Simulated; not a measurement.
# Br_O in CaO (Fm-3m), charge −1

One charge state (−1) of a substitutional impurity in CaO (Fm-3m), run in a cell of 54 host atoms with 1 O taken out and 1 Br put in.

Main program and level: unnamed code; plane-wave PAW DFT, r2SCAN; relaxation and single points of a defect supercell at fixed charge in a uniform background.

## Step 1: Starting point

The cell holds 54 atoms: 27 Ca, 26 O and 1 Br. Its edges and angles: a = 10.173 Å, b = 10.173 Å, c = 10.173 Å, α = 60.0°, β = 60.0°, γ = 60.0°. It derives from CaO (space group Fm-3m). Nearest the centre at fractional (0.500, 0.500, 0.500): Br28 at 0.00 Å, Ca51 at 2.40 Å, Ca47 at 2.40 Å, Ca35 at 2.40 Å, Ca45 at 2.40 Å, Ca29 at 2.40 Å, Ca33 at 2.40 Å, O22 at 3.39 Å. The cell carries charge −1.

The host's dielectric constants go in as inputs: 3.85 for the electrons alone, 16.67 with the ions, computed on the host (DFPT, PBEsol, on the r2SCAN cell), and a cell off the functional's own equilibrium shifts the ionic part.

The cell's shortest repeat is 10.2 Å.

## Step 2: Geometry, r2SCAN

Each atom starts 0.05 Å or so off its site in a random direction: a symmetric start keeps its symmetry, and would miss off-centre moves and Jahn–Teller distortions. Forces are taken at one point at (¼, ¼, ¼). The cell holds 1 electron more than the neutral one, with a uniform background that keeps it neutral on the whole.

Contents of qm1.relax/input.yaml:

```yaml
crystal:
  lattice:
    - [0.0, 7.19307716, 7.19307716]
    - [7.19307716, 0.0, 7.19307716]
    - [7.19307716, 7.19307716, 0.0]
  atoms:
    - { symbol: Ca, position: [0.0, 0.0, 0.0] }
    - { symbol: O, position: [0.16666667, 0.16666667, 0.16666667] }
    - { symbol: Ca, position: [0.0, 0.0, 0.33333333] }
    - { symbol: O, position: [0.16666667, 0.16666667, 0.5] }
    - { symbol: Ca, position: [0.0, 0.0, 0.66666667] }
    - { symbol: O, position: [0.16666667, 0.16666667, 0.83333333] }
    - { symbol: Ca, position: [0.0, 0.33333333, 0.0] }
    - { symbol: O, position: [0.16666667, 0.5, 0.16666667] }
    - { symbol: Ca, position: [0.0, 0.33333333, 0.33333333] }
    - { symbol: O, position: [0.16666667, 0.5, 0.5] }
    - { symbol: Ca, position: [0.0, 0.33333333, 0.66666667] }
    - { symbol: O, position: [0.16666667, 0.5, 0.83333333] }
    - { symbol: Ca, position: [0.0, 0.66666667, 0.0] }
    - { symbol: O, position: [0.16666667, 0.83333333, 0.16666667] }
    - { symbol: Ca, position: [0.0, 0.66666667, 0.33333333] }
    - { symbol: O, position: [0.16666667, 0.83333333, 0.5] }
    - { symbol: Ca, position: [0.0, 0.66666667, 0.66666667] }
    - { symbol: O, position: [0.16666667, 0.83333333, 0.83333333] }
    - { symbol: Ca, position: [0.33333333, 0.0, 0.0] }
    - { symbol: O, position: [0.5, 0.16666667, 0.16666667] }
    - { symbol: Ca, position: [0.33333333, 0.0, 0.33333333] }
    - { symbol: O, position: [0.5, 0.16666667, 0.5] }
    - { symbol: Ca, position: [0.33333333, 0.0, 0.66666667] }
    - { symbol: O, position: [0.5, 0.16666667, 0.83333333] }
    - { symbol: Ca, position: [0.33333333, 0.33333333, 0.0] }
    - { symbol: O, position: [0.5, 0.5, 0.16666667] }
    - { symbol: Ca, position: [0.33333333, 0.33333333, 0.33333333] }
    - { symbol: Br, position: [0.5, 0.5, 0.5] }
    - { symbol: Ca, position: [0.33333333, 0.33333333, 0.66666667] }
    - { symbol: O, position: [0.5, 0.5, 0.83333333] }
    - { symbol: Ca, position: [0.33333333, 0.66666667, 0.0] }
    - { symbol: O, position: [0.5, 0.83333333, 0.16666667] }
    - { symbol: Ca, position: [0.33333333, 0.66666667, 0.33333333] }
    - { symbol: O, position: [0.5, 0.83333333, 0.5] }
    - { symbol: Ca, position: [0.33333333, 0.66666667, 0.66666667] }
    - { symbol: O, position: [0.5, 0.83333333, 0.83333333] }
    - { symbol: Ca, position: [0.66666667, 0.0, 0.0] }
    - { symbol: O, position: [0.83333333, 0.16666667, 0.16666667] }
    - { symbol: Ca, position: [0.66666667, 0.0, 0.33333333] }
    - { symbol: O, position: [0.83333333, 0.16666667, 0.5] }
    - { symbol: Ca, position: [0.66666667, 0.0, 0.66666667] }
    - { symbol: O, position: [0.83333333, 0.16666667, 0.83333333] }
    - { symbol: Ca, position: [0.66666667, 0.33333333, 0.0] }
    - { symbol: O, position: [0.83333333, 0.5, 0.16666667] }
    - { symbol: Ca, position: [0.66666667, 0.33333333, 0.33333333] }
    - { symbol: O, position: [0.83333333, 0.5, 0.5] }
    - { symbol: Ca, position: [0.66666667, 0.33333333, 0.66666667] }
    - { symbol: O, position: [0.83333333, 0.5, 0.83333333] }
    - { symbol: Ca, position: [0.66666667, 0.66666667, 0.0] }
    - { symbol: O, position: [0.83333333, 0.83333333, 0.16666667] }
    - { symbol: Ca, position: [0.66666667, 0.66666667, 0.33333333] }
    - { symbol: O, position: [0.83333333, 0.83333333, 0.5] }
    - { symbol: Ca, position: [0.66666667, 0.66666667, 0.66666667] }
    - { symbol: O, position: [0.83333333, 0.83333333, 0.83333333] }
  host:
    repeats: [3, 3, 3]
    atoms:
      - { symbol: Ca, position: [0.0, 0.0, 0.0] }
      - { symbol: O, position: [0.5, 0.5, 0.5] }
total_charge: -1
basis:
  ecutwfc: 500
  xc_grid: 2
hamiltonian:
  xc: r2scan
  pseudopotentials: { kind: paw, paw: { folder: soft_1 } }
kpoints:
  mp_grid: { grid: [1, 1, 1], shift: [0.25, 0.25, 0.25] }
scf:
  occupations: { method: fixed }
  max_iter: 80
output:
  forces: true
  charged_corrections:
    epsilon: 3.85
    static_epsilon: 16.67
    defect_position: [0.5, 0.5, 0.5]
relax:
  f_tol: 0.02
  max_steps: 80
  random_displacement: { amplitude: 0.05, seed: 913 }
checkpoint:
  write: "../qm1.relax.run"
  compress: false
  write_wavefunctions: true
  write_every: 100000
```

On the command line:

```sh
$ dft run input.yaml --threads 4 --pin off --max-ram 7536MiB --backend cpu --events-out ev --progress --plain --runs-dir out
```

Numbers of over 12 decimals in the logs are rounded to 6 here.

Output:

```text
[... repeated set-up lines and file paths are left out, and long positions are rounded to six places ...]
Engine: dft, aarch64-unknown-linux-gnu
Pseudopotentials: kind: paw
Pseudopotential: Ca, paw, valence charge 10, recommended cutoff 500 eV (meta_gga), soft_1/Ca.paw
Pseudopotential: O, paw, valence charge 6, recommended cutoff 500 eV (meta_gga), soft_1/O.paw
Pseudopotential: Br, paw, valence charge 7, recommended cutoff 500 eV (meta_gga), soft_1/Br.paw
Functional definition: r2SCAN
  parameter k0 = 0.174
  parameter k1 = 0.065
  parameter a1 = 4.9479
  exchange = r2scan_x(k0 = k0, k1 = k1, a1 = a1)
  correlation = r2scan_c
Crystal: 54 atoms, lattice volume = 744.345 Å³
Basis set: ecut = 500 eV, 18883 PW (Γ), exchange–correlation on 150×150×150 points (8 copies of the dense FFT grid, shifted against one another)
Bands: 271, of which v1, the nominal top of the filled ones, is band 217 counted from 1 (216 counted from 0)
Symmetry: 1 space group operations
k-points: 1
Non-local potential: Ca, projectors of the file, l = 0: 3, l = 1: 2, l = 2: 2
Non-local potential: O, projectors of the file, l = 0: 2, l = 1: 2, l = 2: 1
Non-local potential: Br, projectors of the file, l = 0: 2, l = 1: 2, l = 2: 2
PAW form: soft (Blöchl's): semilocal exchange-correlation on the pseudo side does not see the compensation charge
PAW frozen core: Ca, regenerated for the run's functional (the file was generated under x = pbe(κ = 0.804, μ = 0.219515), c = pbe(β = 0.066725))
PAW frozen core: O, regenerated for the run's functional (the file was generated under x = pbe(κ = 0.804, μ = 0.219515), c = pbe(β = 0.066725))
PAW frozen core: Br, regenerated for the run's functional (the file was generated under x = pbe(κ = 0.804, μ = 0.219515), c = pbe(β = 0.066725))
PAW one-centre angular grid: Ca, 302 points (default); XC on 160 Gauss nodes
PAW one-centre angular grid: O, 302 points (default); XC on 160 Gauss nodes
PAW one-centre angular grid: Br, 302 points (default); XC on 160 Gauss nodes
Initial density: superposition of atomic densities (chi_scale 0.1, normalization cell, long waves kept (reshape's long-wave potential 0.07 eV rms))
Initial wavefunctions: pseudopotential atomic-orbital guess
Functional: x = r2scan, c = r2scan; τ floored in thin density (d = 2e-4 eV/Å³)
SCF iter   1: F=—  HF=-66849.472426 eV  |F-HF|=—  |Δ(HF+E_count)|=         —  Δρ=9.10e-2  dr2=5.37e1  dr2_τ=1.34e0  ethr=3.10e-3  ⟨swp⟩=7.0  Hψ=1151  notcnv=1  defer=54
preconditioner: auto → Resta (q_TF=auto, 2.494 Å⁻¹)  ε∞=3.1  [insulator: Δε(μ)=0.004 eV  Ē_g=18.238 eV  n_scr=180 (ndim 8)  ℏωp=26.5 eV  f_vac=0.000  ε∞_Penn≈3.1]
SCF iter   2: F=—  HF=-66844.025377 eV  |F-HF|=—  |Δ(HF+E_count)|=    5.45e0  Δρ=3.68e-2  dr2=1.11e1  dr2_τ=1.84e0  ethr=3.10e-3  ⟨swp⟩=3.0  Hψ=522  notcnv=0  defer=54
SCF iter   3: F=—  HF=-66843.534477 eV  |F-HF|=—  |Δ(HF+E_count)|=   4.91e-1  Δρ=1.80e-2  dr2=2.60e0  dr2_τ=1.59e-1  ethr=2.57e-3  ⟨swp⟩=2.0  Hψ=366  notcnv=0  defer=52
SCF iter   4: F=—  HF=-66844.597626 eV  |F-HF|=—  |Δ(HF+E_count)|=    1.06e0  Δρ=9.91e-3  dr2=1.25e0  dr2_τ=6.45e-2  ethr=5.99e-4  ⟨swp⟩=3.0  Hψ=429  notcnv=0  defer=52
SCF iter   5: F=—  HF=-66844.475447 eV  |F-HF|=—  |Δ(HF+E_count)|=   1.22e-1  Δρ=2.95e-3  dr2=5.25e-2  dr2_τ=5.08e-3  ethr=2.88e-4  ⟨swp⟩=3.0  Hψ=376  notcnv=0  defer=52
SCF iter   6: F=—  HF=-66844.492489 eV  |F-HF|=—  |Δ(HF+E_count)|=   1.70e-2  Δρ=1.07e-3  dr2=1.18e-2  dr2_τ=7.56e-4  ethr=1.21e-5  ⟨swp⟩=3.0  Hψ=312  notcnv=0  defer=52
SCF iter   7: F=—  HF=-66844.492780 eV  |F-HF|=—  |Δ(HF+E_count)|=   2.91e-4  Δρ=4.12e-4  dr2=1.36e-3  dr2_τ=1.26e-4  ethr=2.72e-6  ⟨swp⟩=2.0  Hψ=311  notcnv=0  defer=52
SCF iter   8: F=—  HF=-66844.494746 eV  |F-HF|=—  |Δ(HF+E_count)|=   1.97e-3  Δρ=2.06e-4  dr2=3.70e-4  dr2_τ=2.32e-5  ethr=3.13e-7  ⟨swp⟩=2.0  Hψ=355  notcnv=0  defer=52
SCF iter   9: F=—  HF=-66844.494773 eV  |F-HF|=—  |Δ(HF+E_count)|=   2.69e-5  Δρ=8.32e-5  dr2=6.58e-5  dr2_τ=4.21e-6  ethr=8.52e-8  ⟨swp⟩=2.0  Hψ=308  notcnv=0  defer=52
SCF iter  10: F=—  HF=-66844.494773 eV  |F-HF|=—  |Δ(HF+E_count)|=   1.04e-7  Δρ=3.56e-5  dr2=1.20e-5  dr2_τ=6.47e-7  ethr=1.52e-8  ⟨swp⟩=2.0  Hψ=308  notcnv=0  defer=52
SCF iter  11: F=-66844.494773 eV  HF=-66844.494773 eV  |F-HF|=3.16e-7  |Δ(HF+E_count)|=   4.72e-7  Δρ=1.55e-5  dr2=1.78e-6  dr2_τ=2.03e-7  ethr=2.30e-9  ⟨swp⟩=4.0  Hψ=764  notcnv=0
SCF 1 converged in 11 iterations: F = -66844.494773 eV  dr2 = 1.78e-6
  greatest PAW one-centre occupation: 0.995 electrons in one spin orbital (limit 2), on the Ca atom at site 26 (counted from 0), in its partial waves of l = 0
relax step   1: F+E_penalty+E_count = -66844.49477314 eV  Δ(F+E_penalty+E_count) = +0.000e0 eV  max|allowed force component| = 5.729e0 eV/Å  Δτ_max = 0.0000 Å  (11 SCF iters, dr2 threshold 1.00e-5 eV, accepted)
[... the SCF cycles and remarks between the steps are left out from here to the last step ...]
relax step   2: F+E_penalty+E_count = -66847.81246213 eV  Δ(F+E_penalty+E_count) = -3.318e0 eV  max|allowed force component| = 1.451e0 eV/Å  Δτ_max = 0.1950 Å  (6 SCF iters, dr2 threshold 1.00e-4 eV, accepted)
relax step   3: F+E_penalty+E_count = -66848.25257433 eV  Δ(F+E_penalty+E_count) = -4.401e-1 eV  max|allowed force component| = 1.933e-1 eV/Å  Δτ_max = 0.1074 Å  (6 SCF iters, dr2 threshold 1.00e-4 eV, accepted)
relax step   4: F+E_penalty+E_count = -66848.24660639 eV  Δ(F+E_penalty+E_count) = +5.968e-3 eV  max|allowed force component| = 2.203e-1 eV/Å  Δτ_max = 0.0378 Å  (7 SCF iters, dr2 threshold 2.34e-6 eV, rejected (line search))
relax step   5: F+E_penalty+E_count = -66848.27865636 eV  Δ(F+E_penalty+E_count) = -2.608e-2 eV  max|allowed force component| = 4.817e-2 eV/Å  Δτ_max = 0.0185 Å  (8 SCF iters, accepted)
relax step   6: F+E_penalty+E_count = -66848.28093415 eV  Δ(F+E_penalty+E_count) = -2.278e-3 eV  max|allowed force component| = 2.385e-2 eV/Å  Δτ_max = 0.0073 Å  (6 SCF iters, accepted)
relax step   7: F+E_penalty+E_count = -66848.24916622 eV  Δ(F+E_penalty+E_count) = +3.177e-2 eV  max|allowed force component| = 1.812e-1 eV/Å  Δτ_max = 0.0407 Å  (8 SCF iters, rejected (line search))
relax step   8: F+E_penalty+E_count = -66848.28302298 eV  Δ(F+E_penalty+E_count) = -2.089e-3 eV  max|allowed force component| = 2.772e-2 eV/Å  Δτ_max = 0.0055 Å  (8 SCF iters, accepted)
relax step   9: F+E_penalty+E_count = -66848.05535328 eV  Δ(F+E_penalty+E_count) = +2.277e-1 eV  max|allowed force component| = 4.542e-1 eV/Å  Δτ_max = 0.0732 Å  (9 SCF iters, rejected (line search))
relax step  10: F+E_penalty+E_count = -66848.28444386 eV  Δ(F+E_penalty+E_count) = -1.421e-3 eV  max|allowed force component| = 2.061e-2 eV/Å  Δτ_max = 0.0035 Å  (9 SCF iters, accepted)
relax step  11: F+E_penalty+E_count = -66848.27360626 eV  Δ(F+E_penalty+E_count) = +1.084e-2 eV  max|allowed force component| = 1.016e-1 eV/Å  Δτ_max = 0.0221 Å  (8 SCF iters, rejected (line search))
relax step  12: F+E_penalty+E_count = -66848.28571150 eV  Δ(F+E_penalty+E_count) = -1.268e-3 eV  max|allowed force component| = 1.238e-2 eV/Å  Δτ_max = 0.0040 Å  (8 SCF iters, accepted)
SCF iter   1: F=—  HF=-66848.280696 eV  |F-HF|=—  |Δ(HF+E_count)|=         —  Δρ=8.93e-4  dr2=7.98e-3  dr2_τ=2.41e-2  ethr=1.10e-5  ⟨swp⟩=5.0  Hψ=485  notcnv=0  defer=52
SCF iter   2: F=—  HF=-66848.284535 eV  |F-HF|=—  |Δ(HF+E_count)|=   3.84e-3  Δρ=4.18e-4  dr2=1.63e-3  dr2_τ=1.05e-4  ethr=1.84e-6  ⟨swp⟩=2.0  Hψ=507  notcnv=0  defer=52
SCF iter   3: F=—  HF=-66848.284476 eV  |F-HF|=—  |Δ(HF+E_count)|=   5.90e-5  Δρ=2.20e-4  dr2=3.66e-4  dr2_τ=4.86e-5  ethr=3.75e-7  ⟨swp⟩=2.0  Hψ=390  notcnv=0  defer=52
SCF iter   4: F=—  HF=-66848.284457 eV  |F-HF|=—  |Δ(HF+E_count)|=   1.86e-5  Δρ=5.25e-5  dr2=2.10e-5  dr2_τ=2.13e-6  ethr=8.43e-8  ⟨swp⟩=2.0  Hψ=334  notcnv=0  defer=45
SCF iter   5: F=—  HF=-66848.285908 eV  |F-HF|=—  |Δ(HF+E_count)|=   1.45e-3  Δρ=1.23e-5  dr2=8.58e-7  dr2_τ=1.52e-7  ethr=4.83e-9  ⟨swp⟩=2.0  Hψ=335  notcnv=0  defer=45
SCF iter   6: F=—  HF=-66848.285909 eV  |F-HF|=—  |Δ(HF+E_count)|=   3.79e-7  Δρ=6.04e-6  dr2=1.97e-7  dr2_τ=2.28e-8  ethr=2.30e-11  ⟨swp⟩=4.0  Hψ=899  notcnv=0
SCF iter   7: F=-66848.285909 eV  HF=-66848.285909 eV  |F-HF|=3.71e-8  |Δ(HF+E_count)|=   3.39e-8  Δρ=3.15e-6  dr2=5.73e-8  dr2_τ=7.60e-9  ethr=2.30e-11  ⟨swp⟩=4.0  Hψ=754  notcnv=0
SCF 13 converged in 7 iterations: F = -66848.285909 eV  dr2 = 5.73e-8
relax step  13: F+E_penalty+E_count = -66848.28590874 eV  Δ(F+E_penalty+E_count) = -1.972e-4 eV  max|allowed force component| = 1.765e-2 eV/Å  Δτ_max = 0.0066 Å  (7 SCF iters, accepted)
NSCF: frozen V_eff on 1 k-points
the band table was solved once a step of the walk had ended and its energy, with any forces and stress, was formed, with the checks that follow a solve (1229 applications of the Hamiltonian). They found nothing against the state; [...]
iter 1 solved again at ethr=1.32e-11 eV; its pass at ethr=3.10e-3 eV (dr2=5.73e-8 eV) is discarded
SCF iter   1: F=—  HF=-66848.285909 eV  |F-HF|=—  |Δ(HF+E_count)|=         —  Δρ=3.15e-6  dr2=5.73e-8  dr2_τ=7.60e-9  ethr=1.32e-11  ⟨swp⟩=1.0  Hψ=753  notcnv=0
SCF iter   2: F=-66848.285909 eV  HF=-66848.285909 eV  |F-HF|=4.66e-10  |Δ(HF+E_count)|=   7.60e-9  Δρ=9.90e-7  dr2=4.88e-9  dr2_τ=2.03e-9  ethr=1.32e-11  ⟨swp⟩=3.0  Hψ=601  notcnv=0
SCF 14 converged in 2 iterations: F = -66848.285909 eV  dr2 = 4.88e-9
NSCF: frozen V_eff on 1 k-points
the band table was solved once a step of the walk had ended and its energy, with any forces and stress, was formed, with the checks that follow a solve (870 applications of the Hamiltonian). They found nothing against the state; [...]
SCF converged after 2 iterations
Free energy (F): -66848.285909 eV
Harris-Foulkes:  -66848.285909 eV  (|F-HF|=4.66e-10)
Internal energy: -66848.285909 eV  (E = F + TS)
E sigma→0 (E₀):  -66848.285909 eV
Fermi energy:    12.180671 eV
--- Per-component energies (eV) ---
  E_band       = -2922.287290
  E_kinetic    = 11532.281224
  E_local      = -23822.035381  (includes V_loc(G=0)·N_el)
  E_nonlocal   = 3820.478297
  E_hartree    = 7933.247015
  E_xc         = -5534.002233
  E_vxc        = -7734.995741  (∫ρ·V_xc dr)
  E_paw        = -30142.097998  (= ΣΔE_a)
  E_vpaw       = -3055.894310  (= ΣTr[D̂ρ^β])
  E_aug_tail   = 0.006951  (compensation charges beyond the density's cutoff)
  E_vtau       = 471.377869  (kinetic-family band-sum trace: ∫τ·v_τ [+ j·A + Jᵃ·Aᵃ] dr)
  E_ewald      = -30629.217152
  E_core_change = -6.946632  (= ΣΔE_core)
  E_smearing   = -0.000000  (= −TS)
  E_closure    = -0.000000  (closes the sum)
  E_deformation_potential = -19.558218  (in the stress; not in F)
  Σ components = -66848.285909   (vs F -66848.285909, Δ=0.00e0)
--- Forces (eV/Å), atoms counted from 1 ---
  atom   1  Ca     0.00059946    -0.00044336     0.00048107
  atom   2  O     -0.00144780    -0.00096766     0.00311687
  [... 9 atoms left out ...]
  atom  12  O     -0.00151100     0.00565199    -0.00165042
  [... 15 atoms left out ...]
  atom  28  Br     0.00126554    -0.00060183     0.00107717
  atom  29  Ca     0.01505124    -0.01713014     0.00285643
  atom  30  O     -0.00658003     0.01190935    -0.00241741
  [... 1 atom left out ...]
  atom  32  O      0.00013730     0.00390303    -0.00473202
  atom  33  Ca    -0.00911358     0.00773170     0.00751307
  [... 1 atom left out ...]
  atom  35  Ca     0.00775696     0.01208268    -0.01199113
  [... 9 atoms left out ...]
  atom  45  Ca    -0.00486646     0.01318879    -0.01307187
  [... 1 atom left out ...]
  atom  47  Ca    -0.01260996    -0.00584025     0.01596059
  [... 3 atoms left out ...]
  atom  51  Ca     0.01144196    -0.00820064    -0.00432264
  [... 3 atoms left out ...]
  max |Σ_I F_I| component: 6.69e-2 eV/Å
--- Charged-cell corrections in eV (Makov–Payne, q = -1.000 e, ε = 16.670) ---
  F (periodic)     = -66848.285909  (uncorrected; the corrections below are reported, never added to it)
  E_corr1          = +0.137647  (monopole, q²α_M/2εL)
  F Makov-Payne    = -66848.148261  (F + E_corr1; no measured alignment; for a localised charge, not one spread in a band: unchecked)
  no potential alignment in this run, which stands beside a crystal: run the host's input off dft write-host-input, and read the two finished runs by dft place-levels (neither reads a slab, a wire or a sheet, whose cell leaves a vacuum)
--- Band table (eV) ---
  k-point 0: bands = ["-31.3505", "-31.3287", "-31.3258", "-31.3203", [... 263 left out ...] "15.9844", "15.9857", "16.0229", "16.0642"]
--- Relaxed structure (13 steps of the walk, 9 accepted, 0 SCFs on fresh bases) ---
  F+E_penalty+E_count = -66848.28590874 eV   max|allowed force component| = 1.765e-2 eV/Å
  atoms:
    - { symbol: Ca, position: [-0.000398, 0.000292, 0.000785] }
    - { symbol: O, position: [0.165929, 0.166716, 0.167311] }
    [... 9 atoms left out ...]
    - { symbol: O, position: [0.164800, 0.500432, 0.835499] }
    [... 15 atoms left out ...]
    - { symbol: Br, position: [0.499610, 0.500303, 0.500760] }
    - { symbol: Ca, position: [0.317509, 0.315300, 0.684966] }
    - { symbol: O, position: [0.499214, 0.502013, 0.834272] }
    [... 1 atom left out ...]
    - { symbol: O, position: [0.499570, 0.835182, 0.166022] }
    - { symbol: Ca, position: [0.314760, 0.684525, 0.318470] }
    [... 1 atom left out ...]
    - { symbol: Ca, position: [0.315603, 0.685092, 0.682945] }
    [... 9 atoms left out ...]
    - { symbol: Ca, position: [0.683659, 0.318154, 0.315957] }
    [... 1 atom left out ...]
    - { symbol: Ca, position: [0.681698, 0.316186, 0.685818] }
    [... 3 atoms left out ...]
    - { symbol: Ca, position: [0.684401, 0.682633, 0.316684] }
    [... 3 atoms left out ...]
```

The job ended after 3.8 min (4 threads of Arm Neoverse V1, shared host; peak memory 1.9 GiB; 14 min of CPU time).

Step by step:

| step | energy less that of the first step (eV) | largest force component (eV/Å) |
| --- | --- | --- |
| 1 | 0.0000 | 5.7294 |
| 2 | -3.3177 | 1.4506 |
| 3 | -3.7578 | 0.1933 |
| 4 | -3.7518 | 0.2203 |
| 5 | -3.7839 | 0.0482 |
| 6 | -3.7862 | 0.0238 |
| 7 | -3.7544 | 0.1812 |
| 8 | -3.7882 | 0.0277 |
| 9 | -3.5606 | 0.4542 |
| 10 | -3.7897 | 0.0206 |
| 11 | -3.7788 | 0.1016 |
| 12 | -3.7909 | 0.0124 |
| 13 | -3.7911 | 0.0176 |

Relaxation steps 4, 7, 9, 11 were tried and not accepted.

The atoms that moved most (Å, from the sites as typed, ahead of the random displacement, the mean shift of all atoms taken out):

| atom | dx | dy | dz | length |
| --- | --- | --- | --- | --- |
| Ca33 | 0.013 | -0.244 | -0.004 | 0.244 |
| Ca51 | -0.013 | 0.005 | 0.243 | 0.244 |
| Ca29 | -0.006 | 0.015 | -0.243 | 0.243 |
| Ca47 | 0.006 | 0.243 | -0.015 | 0.243 |
| Ca45 | -0.242 | -0.006 | 0.014 | 0.243 |
| Ca35 | 0.241 | -0.013 | 0.006 | 0.242 |
| O14 | -0.010 | -0.056 | 0.014 | 0.059 |
| O50 | 0.010 | -0.014 | 0.056 | 0.059 |

The largest force component ends at 0.0176 eV/Å, within the tolerance of 0.02 eV/Å. The energy fell by 3.79 eV, counted from the randomly displaced start.

Neighbours of Br28 at the end:

| atom | distance (Å) |
| --- | --- |
| Ca45 | 2.640 |
| Ca35 | 2.640 |
| Ca29 | 2.641 |
| Ca51 | 2.641 |
| Ca33 | 2.641 |
| Ca47 | 2.641 |
| O44 | 3.396 |
| O16 | 3.397 |
| O24 | 3.398 |
| O26 | 3.398 |
| O22 | 3.399 |
| O10 | 3.399 |
| O46 | 3.399 |
| O34 | 3.399 |
| O30 | 3.399 |
| O40 | 3.405 |

(Continued in part 2 of 2.)

[Logs are printed without paths, hosts, clocks, repeated set-up lines and the standing remarks that a program may print on its own settings, such as how far it seeks lower states.]

[Hosts, paths, dates, database ids (printed as entryN), source tags and the programs' standing remarks are cut or masked in the printed files.]

[A defect's name tells the site on which it was built; relaxed atoms can leave that site.]

[For some hosts the program warned that the k-mesh of the response run may be too coarse for force constants and the static dielectric constant; such warnings are not shown here.]
